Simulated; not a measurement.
# Magnetic state of NaGdO2 from several starts

Does NaGdO2 prefer parallel or opposed moments?

Calculated with an electronic-structure code; LDA with U = 7.8 eV on Gd f; plane-wave spin-polarised DFT, collinear, default PAW files, self-consistent single point.

## 1. Set-up

It takes space group I4_1/amd (No. 141, tetragonal). The conventional cell has a = 4.661 Å, b = 4.661 Å, c = 10.519 Å, α = 90.00°, β = 90.00°, γ = 90.00°. Na has 6 O at 2.35 to 2.96 Å nearest. Nearest to Gd lie 6 O at 2.30 to 2.35 Å. Nearest to O lie 3 Gd at 2.30 to 2.35 Å and 3 Na at 2.35 to 2.96 Å. Farther neighbours and most contacts between anions are not listed.

## 2. Order 1, typed as ferro ++

The first start has every moment pointing the same way.

input.yaml reads:

```yaml
crystal:
  lattice:
    - [-2.33035, 2.33035, 5.25955]
    - [2.33035, -2.33035, 5.25955]
    - [2.33035, 2.33035, -5.25955]
  atoms:
    - { symbol: Na, position: [0.5, 0.5, 0.0] }
    - { symbol: Na, position: [0.25, 0.75, 0.5] }
    - { symbol: Gd, position: [0.0, 0.0, 0.0], spin: 7.0 }
    - { symbol: Gd, position: [0.75, 0.25, 0.5], spin: 7.0 }
    - { symbol: O, position: [0.219, 0.219, 0.0] }
    - { symbol: O, position: [0.969, 0.469, 0.5] }
    - { symbol: O, position: [0.531, 0.031, 0.5] }
    - { symbol: O, position: [0.781, 0.781, 0.0] }
magnetization:
  spin_polarized: true
kpoints:
  mp_grid: { grid: [10, 10, 10] }
hamiltonian:
  xc: lda
  hubbard:
    sites: [{ species: Gd, l: f, u_eff: 7.8 }]
    projectors: ortho-atomic
scf:
  occupations: { method: fermi_dirac, width: 0.02 }
checkpoint:
  write: ground.run
  compress: false
  write_wavefunctions: false
  write_every: 100000
```

Started as:

```
$ dft run input.yaml --threads 4 --pin off --max-ram 8192MiB --backend cpu --events-out ev --progress --plain --runs-dir out
```

Numbers of over 12 decimals in the logs are rounded to 6 here.

Log:

```text
Engine: dft, x86_64-unknown-linux-gnu
Pseudopotentials: kind: paw
Pseudopotential: Na, paw, valence charge 9, recommended cutoff 420 eV (normal), Na.paw
Pseudopotential: Gd, paw, valence charge 18, recommended cutoff 420 eV (normal), Gd.paw
Pseudopotential: O, paw, valence charge 6, recommended cutoff 420 eV (normal), O.paw
Functional definition: SPW92
  exchange = slater_x
  correlation = pw_c
Crystal: 8 atoms, lattice volume = 114.249 Å³
Basis set: ecut = 420 eV, 2209 PW (Γ)
Bands: 56, of which v1, the nominal top of the filled ones, is band 39 counted from 1 (38 counted from 0)
Symmetry: 16 space group operations
Space group: I41/amd (ITA 141), of the structure as read, at distance tolerance 4.9e-5 Å
Magnetic group: BNS 141.551 (UNI 1211), of the structure as read, at distance tolerance 4.9e-5 Å
k-points: 102 of 1000
Non-local potential: Na, projectors of the file, l = 0: 3, l = 1: 2, l = 2: 1
Non-local potential: Gd, projectors of the file, l = 0: 3, l = 1: 2, l = 2: 2, l = 3: 3
Non-local potential: O, projectors of the file, l = 0: 2, l = 1: 2, l = 2: 1
PAW form: soft (Blöchl's): semilocal exchange-correlation on the pseudo side does not see the compensation charge
PAW frozen core: Na, regenerated for the run's functional, and the local potential with it (the file was generated under x = pbe(κ = 0.804, μ = 0.219515), c = pbe(β = 0.066725))
PAW frozen core: Gd, regenerated for the run's functional, and the local potential with it (the file was generated under x = pbe(κ = 0.804, μ = 0.219515), c = pbe(β = 0.066725))
PAW frozen core: O, regenerated for the run's functional, and the local potential with it (the file was generated under x = pbe(κ = 0.804, μ = 0.219515), c = pbe(β = 0.066725))
PAW one-centre angular grid: Na, 110 points (default); XC on 64 Gauss nodes
PAW one-centre angular grid: Gd, 590 points (default); XC on 64 Gauss nodes
PAW one-centre angular grid: O, 110 points (default); XC on 64 Gauss nodes
Initial density: superposition of atomic densities (chi_scale 0.1, normalization cell, long waves kept (reshape's long-wave potential 0.00 eV rms))
Starting moments: Σ|m| = 14 μB on 2 of 8 sites
Initial wavefunctions: pseudopotential atomic-orbital guess
Functional: x = slater, c = lda
SCF iter   1: F=—  HF=-23420.110798 eV  |F-HF|=—  |Δ(HF+E_count)|=         —  Δρ=5.62e-2 (↑5.62e-2 ↓4.71e-2)  dr2=7.32e0  dr2_m=7.64e-1  M=14.000 μB ∫|m|=14.082 μB  β_m=0.30  ethr=3.10e-3  ⟨swp⟩=6.0  Hψ=45008  notcnv=0
Mixer restart at iter 1: flushing history
preconditioner: auto → Resta (q_TF=auto, 2.560 Å⁻¹)  ε∞=4.2  [insulator: Δε(μ)=2.258 eV  Ē_g=16.341 eV  σ=0.020 eV  W_gap=1.00  n_scr=32 (ndim 8)  ℏωp=29.1 eV  f_vac=0.000  D(μ)=0.00/eV (n_scr^D=0)  ε∞_Penn≈4.2]
spin=Collinear: Resta preconditioning applied to the charge; magnetization (m = ρ↑ − ρ↓) channel mixes plain (no charge-response kernel on spin).
SCF iter   2: F=—  HF=-23418.778248 eV  |F-HF|=—  |Δ(HF+E_count)|=    1.33e0  Δρ=2.80e-2 (↑2.80e-2 ↓2.77e-2)  dr2=1.31e0  dr2_m=4.50e-1  M=14.000 μB ∫|m|=14.152 μB  β_m=0.42  ethr=3.10e-3  ⟨swp⟩=3.6  Hψ=24274  notcnv=0  defer=892
SCF iter   3: F=—  HF=-23419.237720 eV  |F-HF|=—  |Δ(HF+E_count)|=   4.59e-1  Δρ=1.49e-2 (↑1.33e-2 ↓1.49e-2)  dr2=3.40e-1  dr2_m=1.18e-1  M=14.000 μB ∫|m|=14.221 μB  β_m=0.60  ethr=1.68e-3  ⟨swp⟩=3.2  Hψ=20601  notcnv=0  defer=891
SCF iter   4: F=—  HF=-23419.559707 eV  |F-HF|=—  |Δ(HF+E_count)|=   3.22e-1  Δρ=2.84e-3 (↑2.84e-3 ↓1.42e-3)  dr2=1.29e-2  dr2_m=1.55e-3  M=14.000 μB ∫|m|=14.271 μB  β_m=0.68  ethr=4.35e-4  ⟨swp⟩=3.3  Hψ=24872  notcnv=0  defer=879
SCF iter   5: F=—  HF=-23419.560317 eV  |F-HF|=—  |Δ(HF+E_count)|=   6.09e-4  Δρ=8.38e-4 (↑7.83e-4 ↓8.38e-4)  dr2=3.39e-3  dr2_m=2.65e-5  M=14.000 μB ∫|m|=14.277 μB  β_m=0.80  ethr=1.65e-5  ⟨swp⟩=2.6  Hψ=17223  notcnv=0  defer=877
SCF iter   6: F=—  HF=-23419.560626 eV  |F-HF|=—  |Δ(HF+E_count)|=   3.09e-4  Δρ=1.38e-4 (↑1.38e-4 ↓1.31e-4)  dr2=9.86e-5  dr2_m=1.35e-6  M=14.000 μB ∫|m|=14.282 μB  β_m=0.90  ethr=4.35e-6  ⟨swp⟩=2.6  Hψ=17616  notcnv=0  defer=877
SCF iter   7: F=—  HF=-23419.560689 eV  |F-HF|=—  |Δ(HF+E_count)|=   6.34e-5  Δρ=1.28e-4 (↑1.28e-4 ↓1.03e-4)  dr2=4.76e-5  dr2_m=3.24e-7  M=14.000 μB ∫|m|=14.284 μB  β_m=0.74  ethr=1.26e-7  ⟨swp⟩=2.0  Hψ=20790  notcnv=0  defer=876
SCF iter   8: F=—  HF=-23419.560663 eV  |F-HF|=—  |Δ(HF+E_count)|=   2.58e-5  Δρ=5.19e-5 (↑1.87e-5 ↓5.19e-5)  dr2=4.90e-6  dr2_m=5.12e-7  M=14.000 μB ∫|m|=14.284 μB  β_m=0.87  ethr=6.10e-8  ⟨swp⟩=2.0  Hψ=20746  notcnv=0  defer=876
SCF iter   9: F=—  HF=-23419.560663 eV  |F-HF|=—  |Δ(HF+E_count)|=   1.26e-7  Δρ=7.28e-6 (↑7.28e-6 ↓7.21e-6)  dr2=1.78e-7  dr2_m=4.14e-9  M=14.000 μB ∫|m|=14.283 μB  β_m=0.92  ethr=6.29e-9  ⟨swp⟩=2.0  Hψ=18798  notcnv=0  defer=876
SCF iter  10: F=-23419.560663 eV  HF=-23419.560663 eV  |F-HF|=1.02e-7  |Δ(HF+E_count)|=   1.44e-7  Δρ=5.00e-6 (↑3.12e-6 ↓5.00e-6)  dr2=8.97e-8  dr2_m=1.29e-9  M=14.000 μB ∫|m|=14.283 μB  ethr=1.28e-10  ⟨swp⟩=1.1  Hψ=31572  notcnv=0
SCF 1 converged in 10 iterations: F = -23419.560663 eV  dr2 = 8.97e-8
  greatest PAW one-centre occupation: 0.999 electrons in one spin orbital (limit 2), on the Na atom at site 1 (counted from 0), in its partial waves of l = 0
SCF converged after 10 iterations
Magnetization: 14.0000 μB (46.0000 up, 32.0000 down)
Absolute magnetization: 14.2835 μB (∫|ρ↑−ρ↓|, with the PAW one-centre terms)
Spin contamination: 0.0153 ħ² per cell (⟨S²⟩ above its minimum at these occupations)
Per-site moments (μB) at R_I (Å): [(0.000642673, 0.970635), (0.000642673, 0.970635), (6.854894, 0.950269), (6.854894, 0.950269), (-0.032387, 0.950269), (-0.032387, 0.950269), (-0.032387, 0.950269), (-0.032387, 0.950269)]
Free energy (F): -23419.560663 eV
Harris-Foulkes:  -23419.560663 eV  (|F-HF|=1.02e-7)
Internal energy: -23419.560663 eV  (E = F + TS)
E sigma→0 (E₀):  -23419.560663 eV
Fermi energy:    9.889776 eV
--- Per-component energies (eV) ---
  E_band       = -446.788335
  E_kinetic    = 1752.803143
  E_local      = -7542.461711  (includes V_loc(G=0)·N_el)
  E_nonlocal   = 1016.441758
  E_hartree    = 2903.567288
  E_xc         = -836.091119
  E_vxc        = -986.329426  (∫ρ·V_xc dr)
  E_hubbard    = 0.478146  (on-site DFT+U / exact-exchange correction)
  E_vhub       = -54.017947  (the Hubbard potential's part of the band-sum identity)
  E_paw        = -13565.176154  (= ΣΔE_a)
  E_vpaw       = -440.368481  (= ΣTr[D̂ρ^β])
  E_aug_tail   = 0.009927  (compensation charges beyond the density's cutoff)
  E_ewald      = -7152.359474
  E_core_change = 3.227532  (= ΣΔE_core)
  E_smearing   = -0.000000  (= −TS)
  E_closure    = -0.000000  (closes the sum)
  Σ components = -23419.560663   (vs F -23419.560663, Δ=0.00e0)
Occupation matrices written to <dir>
```

Run time: 14 s. Hardware: 4 threads of Intel Xeon Platinum 8559C (Emerald Rapids), shared host; peak memory 1.4 GiB.

In the SCF lines HF is the Harris–Foulkes energy and dr2 the Hartree energy of the density residual, in eV; the loop may stop once dr2 is under the threshold and the program's other checks hold. Hψ counts applications of the Hamiltonian.

Site moment by atom:

```csv
atom,site moment (μB)
Na1,0.00
Na2,0.00
Gd3,6.85
Gd4,6.85
O5,-0.03
O6,-0.03
O7,-0.03
O8,-0.03
```

The run ends ferromagnetic, with moments up to 6.85 μB.

## 3. Order 2, typed as antiferro +−

Now an order with opposed moments, at the same cutoff and smearing.

Edit input.yaml of step 2 so:

```diff
@@ -9,3 +9,3 @@
     - { symbol: Gd, position: [0.0, 0.0, 0.0], spin: 7.0 }
-    - { symbol: Gd, position: [0.75, 0.25, 0.5], spin: 7.0 }
+    - { symbol: Gd, position: [0.75, 0.25, 0.5], spin: -7.0 }
     - { symbol: O, position: [0.219, 0.219, 0.0] }
```

Log:

```text
[...]
Crystal: 8 atoms, lattice volume = 114.249 Å³
Basis set: ecut = 420 eV, 2209 PW (Γ)
Bands: 56, of which v1, the nominal top of the filled ones, is band 39 counted from 1 (38 counted from 0)
Symmetry: 8 space group operations
[...]
k-points: 102 of 1000 (time reversal used)
[...]
Starting moments: Σ|m| = 14 μB on 2 of 8 sites
Starting magnetic order: antiferromagnet; an inversion exchanges its spin sublattices: spin-degenerate at every k-point
[...]
SCF iter   1: F=—  HF=-23420.145395 eV  |F-HF|=—  |Δ(HF+E_count)|=         —  Δρ=5.19e-2 (↑5.19e-2 ↓5.19e-2)  dr2=7.38e0  dr2_m=7.55e-1  M=0.000 μB ∫|m|=14.040 μB  β_m=0.30  ethr=3.10e-3  ⟨swp⟩=5.8  Hψ=45918  notcnv=0  defer=125
[...]
SCF iter  10: F=-23419.562729 eV  HF=-23419.562729 eV  |F-HF|=1.07e-7  |Δ(HF+E_count)|=   1.47e-7  Δρ=4.40e-6 (↑4.40e-6 ↓4.36e-6)  dr2=9.90e-8  dr2_m=5.47e-10  M=0.000 μB ∫|m|=14.184 μB  ethr=1.28e-10  ⟨swp⟩=1.0  Hψ=31620  notcnv=0
SCF 1 converged in 10 iterations: F = -23419.562729 eV  dr2 = 9.90e-8
[...]
SCF converged after 10 iterations
Magnetization: 0.0000 μB (39.0000 up, 39.0000 down)
Absolute magnetization: 14.1851 μB (∫|ρ↑−ρ↓|, with the PAW one-centre terms)
[...]
Per-site moments (μB) at R_I (Å): [(0.000289206, 0.970635), (-0.000289207, 0.970635), (6.854057, 0.950269), (-6.854057, 0.950269), (0.011923, 0.950269), (-0.011922, 0.950269), (-0.011922, 0.950269), (0.011923, 0.950269)]
Free energy (F): -23419.562729 eV
[...]
Internal energy: -23419.562729 eV  (E = F + TS)
E sigma→0 (E₀):  -23419.562729 eV
Fermi energy:    9.863657 eV
[...]
Occupation matrices written to <dir>
```

Elapsed: 19 s, on 4 threads; peak memory 1.4 GiB; 72 s of CPU time.

Site moment by atom:

```csv
atom,site moment (μB)
Na1,0.00
Na2,0.00
Gd3,6.85
Gd4,-6.85
O5,0.01
O6,-0.01
O7,-0.01
O8,0.01
```

The run ends antiferromagnetic, with moments up to 6.85 μB, 0.258 meV an atom below the first run in free energy.

## 4. Start 3: antiferro q=(0,1/2,0) +−+−

Wavevectors q are in fractions of the reciprocal vectors of the first cell as typed.

This order needs a doubled cell of 16 atoms.

input.yaml, the sections that differ from step 3:

```yaml
crystal:
  lattice:
    - [-2.33035, 2.33035, 5.25955]
    - [4.6607, -4.6607, 10.5191]
    - [2.33035, 2.33035, -5.25955]
  atoms:
    - { symbol: Na, position: [0.5, 0.25, 0.0] }
    - { symbol: Na, position: [0.5, 0.75, 0.0] }
    - { symbol: Na, position: [0.25, 0.375, 0.5] }
    - { symbol: Na, position: [0.25, 0.875, 0.5] }
    - { symbol: Gd, position: [0.0, 0.0, 0.0], spin: 7.0 }
    - { symbol: Gd, position: [0.0, 0.5, 0.0], spin: -7.0 }
    - { symbol: Gd, position: [0.75, 0.125, 0.5], spin: 7.0 }
    - { symbol: Gd, position: [0.75, 0.625, 0.5], spin: -7.0 }
    - { symbol: O, position: [0.219, 0.1095, 0.0] }
    - { symbol: O, position: [0.219, 0.6095, 0.0] }
    - { symbol: O, position: [0.969, 0.2345, 0.5] }
    - { symbol: O, position: [0.969, 0.7345, 0.5] }
    - { symbol: O, position: [0.531, 0.0155, 0.5] }
    - { symbol: O, position: [0.531, 0.5155, 0.5] }
    - { symbol: O, position: [0.781, 0.3905, 0.0] }
    - { symbol: O, position: [0.781, 0.8905, 0.0] }
kpoints:
  mp_grid: { grid: [10, 5, 10] }
# magnetization, hamiltonian, scf, checkpoint: as in step 3
```

Log:

```text
[...]
Crystal: 16 atoms, lattice volume = 228.497 Å³
Basis set: ecut = 420 eV, 4451 PW (Γ)
Bands: 112, of which v1, the nominal top of the filled ones, is band 78 counted from 1 (77 counted from 0)
Symmetry: 4 space group operations
[...]
k-points: 141 of 500
[...]
Free energy (F): -46839.124087 eV
[...]
Internal energy: -46839.124087 eV  (E = F + TS)
E sigma→0 (E₀):  -46839.124087 eV
Fermi energy:    9.899248 eV
[...]
Occupation matrices written to <dir>
[key lines of the parts left out:]
SCF converged after 15 iterations (7 of them in the search for the orbital order of the open f shells)
Magnetization: 0.0000 μB (78.0000 up, 78.0000 down)
```

Elapsed: 3.1 min, on 4 threads; peak memory 5.5 GiB.

Site moment by atom:

```csv
atom,site moment (μB)
Na1,0.00
Na2,0.00
Na3,0.00
Na4,0.00
Gd5,6.86
Gd6,-6.86
Gd7,6.86
Gd8,-6.86
O9,-0.03
O10,0.03
O11,-0.01
O12,0.01
O13,-0.03
O14,0.03
O15,0.01
O16,-0.01
```

The run ends antiferromagnetic, with moments up to 6.86 μB, 0.173 meV an atom below the first run in free energy.

## 5. Start 4: antiferro q=(0,1/2,0) +−−+

A self-consistent run from these starting moments shows which magnetic state they lead to.

The cell is doubled to 16 atoms to hold this order.

Edit input.yaml of step 4 so:

```diff
@@ -12,4 +12,4 @@
     - { symbol: Gd, position: [0.0, 0.5, 0.0], spin: -7.0 }
-    - { symbol: Gd, position: [0.75, 0.125, 0.5], spin: 7.0 }
-    - { symbol: Gd, position: [0.75, 0.625, 0.5], spin: -7.0 }
+    - { symbol: Gd, position: [0.75, 0.125, 0.5], spin: -7.0 }
+    - { symbol: Gd, position: [0.75, 0.625, 0.5], spin: 7.0 }
     - { symbol: O, position: [0.219, 0.1095, 0.0] }
```

Log:

```text
[...]
Crystal: 16 atoms, lattice volume = 228.497 Å³
Basis set: ecut = 420 eV, 4451 PW (Γ)
Bands: 112, of which v1, the nominal top of the filled ones, is band 78 counted from 1 (77 counted from 0)
Symmetry: 4 space group operations
[...]
k-points: 141 of 500
[...]
Free energy (F): -46839.126192 eV
[...]
Internal energy: -46839.126192 eV  (E = F + TS)
E sigma→0 (E₀):  -46839.126192 eV
Fermi energy:    9.865549 eV
[...]
Occupation matrices written to <dir>
[key lines of the parts left out:]
SCF converged after 15 iterations (7 of them in the search for the orbital order of the open f shells)
Magnetization: 0.0000 μB (78.0000 up, 78.0000 down)
```

Run time: 3.4 min. Hardware: 4 threads; peak memory 5.5 GiB.

The run ends antiferromagnetic, with moments up to 6.86 μB, 0.304 meV an atom below the first run in free energy.

## 6. Start 5: antiferro q=(0,0,1/2) +−+−

A self-consistent run from these starting moments shows which magnetic state they lead to.

This order needs a doubled cell of 16 atoms.

This run holds the same structure in another cell (b 12.414 → 6.207 Å, c 6.207 → 12.414 Å).

input.yaml, the sections that differ from step 5:

```yaml
crystal:
  lattice:
    - [-2.33035, 2.33035, 5.25955]
    - [2.33035, -2.33035, 5.25955]
    - [4.6607, 4.6607, -10.5191]
  atoms:
    - { symbol: Na, position: [0.5, 0.5, 0.0] }
    - { symbol: Na, position: [0.5, 0.5, 0.5] }
    - { symbol: Na, position: [0.25, 0.75, 0.25] }
    - { symbol: Na, position: [0.25, 0.75, 0.75] }
    - { symbol: Gd, position: [0.0, 0.0, 0.0], spin: 7.0 }
    - { symbol: Gd, position: [0.0, 0.0, 0.5], spin: -7.0 }
    - { symbol: Gd, position: [0.75, 0.25, 0.25], spin: 7.0 }
    - { symbol: Gd, position: [0.75, 0.25, 0.75], spin: -7.0 }
    - { symbol: O, position: [0.219, 0.219, 0.0] }
    - { symbol: O, position: [0.219, 0.219, 0.5] }
    - { symbol: O, position: [0.969, 0.469, 0.25] }
    - { symbol: O, position: [0.969, 0.469, 0.75] }
    - { symbol: O, position: [0.531, 0.031, 0.25] }
    - { symbol: O, position: [0.531, 0.031, 0.75] }
    - { symbol: O, position: [0.781, 0.781, 0.0] }
    - { symbol: O, position: [0.781, 0.781, 0.5] }
kpoints:
  mp_grid: { grid: [10, 10, 5] }
# magnetization, hamiltonian, scf, checkpoint: as in step 5
```

Log:

```text
[...]
Crystal: 16 atoms, lattice volume = 228.497 Å³
Basis set: ecut = 420 eV, 4437 PW (Γ)
Bands: 112, of which v1, the nominal top of the filled ones, is band 78 counted from 1 (77 counted from 0)
Symmetry: 4 space group operations
[...]
k-points: 156 of 500
[...]
Free energy (F): -46839.126903 eV
[...]
Internal energy: -46839.126903 eV  (E = F + TS)
E sigma→0 (E₀):  -46839.126903 eV
Fermi energy:    9.865902 eV
[...]
Occupation matrices written to <dir>
[key lines of the parts left out:]
SCF converged after 14 iterations (7 of them in the search for the orbital order of the open f shells)
Magnetization: 0.0000 μB (78.0000 up, 78.0000 down)
```

Run time: 3.6 min. Hardware: 4 threads; peak memory 5.9 GiB; 14 min of CPU time.

The run ends antiferromagnetic, with moments up to 6.86 μB, 0.349 meV an atom below the first run in free energy.

## 7. Run 6 (antiferro q=(1/2,1/2,1/2) +−+−)

The cell is doubled to 16 atoms to hold this order.

This run holds the same structure in another cell (a 6.207 → 12.414 Å, b 6.207 → 10.519 Å, c 12.414 → 4.661 Å, α 135.9 → 90.0°, β 135.9 → 67.9°, γ 64.1 → 32.1°).

input.yaml, the sections that differ from step 6:

```yaml
crystal:
  lattice:
    - [-4.6607, 4.6607, 10.5191]
    - [0.0, 0.0, 10.5191]
    - [0.0, 4.6607, 0.0]
  atoms:
    - { symbol: Na, position: [0.0, 0.5, 0.0] }
    - { symbol: Na, position: [0.5, 0.5, 0.0] }
    - { symbol: Na, position: [0.5, 0.75, 0.5] }
    - { symbol: Na, position: [0.0, 0.75, 0.5] }
    - { symbol: Gd, position: [0.0, 0.0, 0.0], spin: 7.0 }
    - { symbol: Gd, position: [0.5, 0.0, 0.0], spin: -7.0 }
    - { symbol: Gd, position: [0.0, 0.25, 0.5], spin: 7.0 }
    - { symbol: Gd, position: [0.5, 0.25, 0.5], spin: -7.0 }
    - { symbol: O, position: [0.0, 0.219, 0.0] }
    - { symbol: O, position: [0.5, 0.219, 0.0] }
    - { symbol: O, position: [0.0, 0.469, 0.5] }
    - { symbol: O, position: [0.5, 0.469, 0.5] }
    - { symbol: O, position: [0.0, 0.031, 0.5] }
    - { symbol: O, position: [0.5, 0.031, 0.5] }
    - { symbol: O, position: [0.0, 0.781, 0.0] }
    - { symbol: O, position: [0.5, 0.781, 0.0] }
kpoints:
  mp_grid: { grid: [5, 10, 10] }
# magnetization, hamiltonian, scf, checkpoint: as in step 6
```

Log:

```text
[...]
Free energy (F): -46839.123406 eV
[...]
Internal energy: -46839.123406 eV  (E = F + TS)
E sigma→0 (E₀):  -46839.123406 eV
Fermi energy:    9.907275 eV
[...]
Occupation matrices written to <dir>
[key lines of the parts left out:]
SCF converged after 14 iterations (7 of them in the search for the orbital order of the open f shells)
Magnetization: 0.0000 μB (78.0000 up, 78.0000 down)
```

The job ended after 2.1 min (4 threads; peak memory 4.4 GiB; 8.4 min of CPU time).

The run ends antiferromagnetic, with moments up to 6.85 μB, 0.130 meV an atom below the first run in free energy.

## 8. Ranking

Lowest of the starts tried; no proof of the ground state. Ranking, by row:

```csv
typed order,final state,order kept,energy over the lowest (meV an atom),energy (meV a magnetic atom),largest moment (μB),net moment (μB a cell),atoms
"antiferro q=(0,0,1/2) +-+-",antiferromagnetic,yes,0,0,6.856,0,16
"antiferro q=(0,1/2,0) +--+",antiferromagnetic,yes,0.044,0.178,6.855,0,16
antiferro +-,antiferromagnetic,yes,0.09,0.361,6.854,0,8
"antiferro q=(0,1/2,0) +-+-",antiferromagnetic,yes,0.176,0.704,6.856,0,16
"antiferro q=(1/2,1/2,1/2) +-+-",antiferromagnetic,yes,0.219,0.874,6.854,0,16
ferro ++,ferromagnetic,yes,0.349,1.394,6.855,14,8
```

## 9. What came out

- lowest state found: antiferromagnetic (typed antiferro q=(0,0,1/2) +−+−)
- largest site moment in that state: 6.86 μB
- net moment a cell in that state: 0 μB
- next state: antiferromagnetic, 0.178 meV a magnetic atom higher

Of the runs that finished, the antiferromagnetic state from the start «antiferro q=(0,0,1/2) +−+−» lies lowest, with moments up to 6.86 μB, 0.18 meV a magnetic atom below the next, another antiferromagnetic state. The two lowest states lie so close that the mesh, the functional or spin–orbit coupling could swap them. The moments on Gd change by no more than 1 % between the orders, so they keep their size.

Caveats: Only 6 distinct end states were reached, which is no proof of the ground state: further patterns and wavevectors are not in the ranking. The cell is a database entry; whether it is the phase that this substance takes at low temperature was not checked, so the results belong to this structure alone. The 4f shell is half filled, so it carries no orbital moment to first order.

[Logs and program files are shortened in this print: banners, set-up blocks, solver, clock and traceback lines can be left out without a mark of their own.]

[Logs are printed without paths, hosts, clocks, repeated set-up lines and the standing remarks that a program may print on its own settings, such as how far it seeks lower states.]

[Hosts, paths, dates, database ids (printed as entryN), source tags and the programs' standing remarks are cut or masked in the printed files.]

[Where a cell is said to come from a database of computed structures, the database is the Materials Project.]
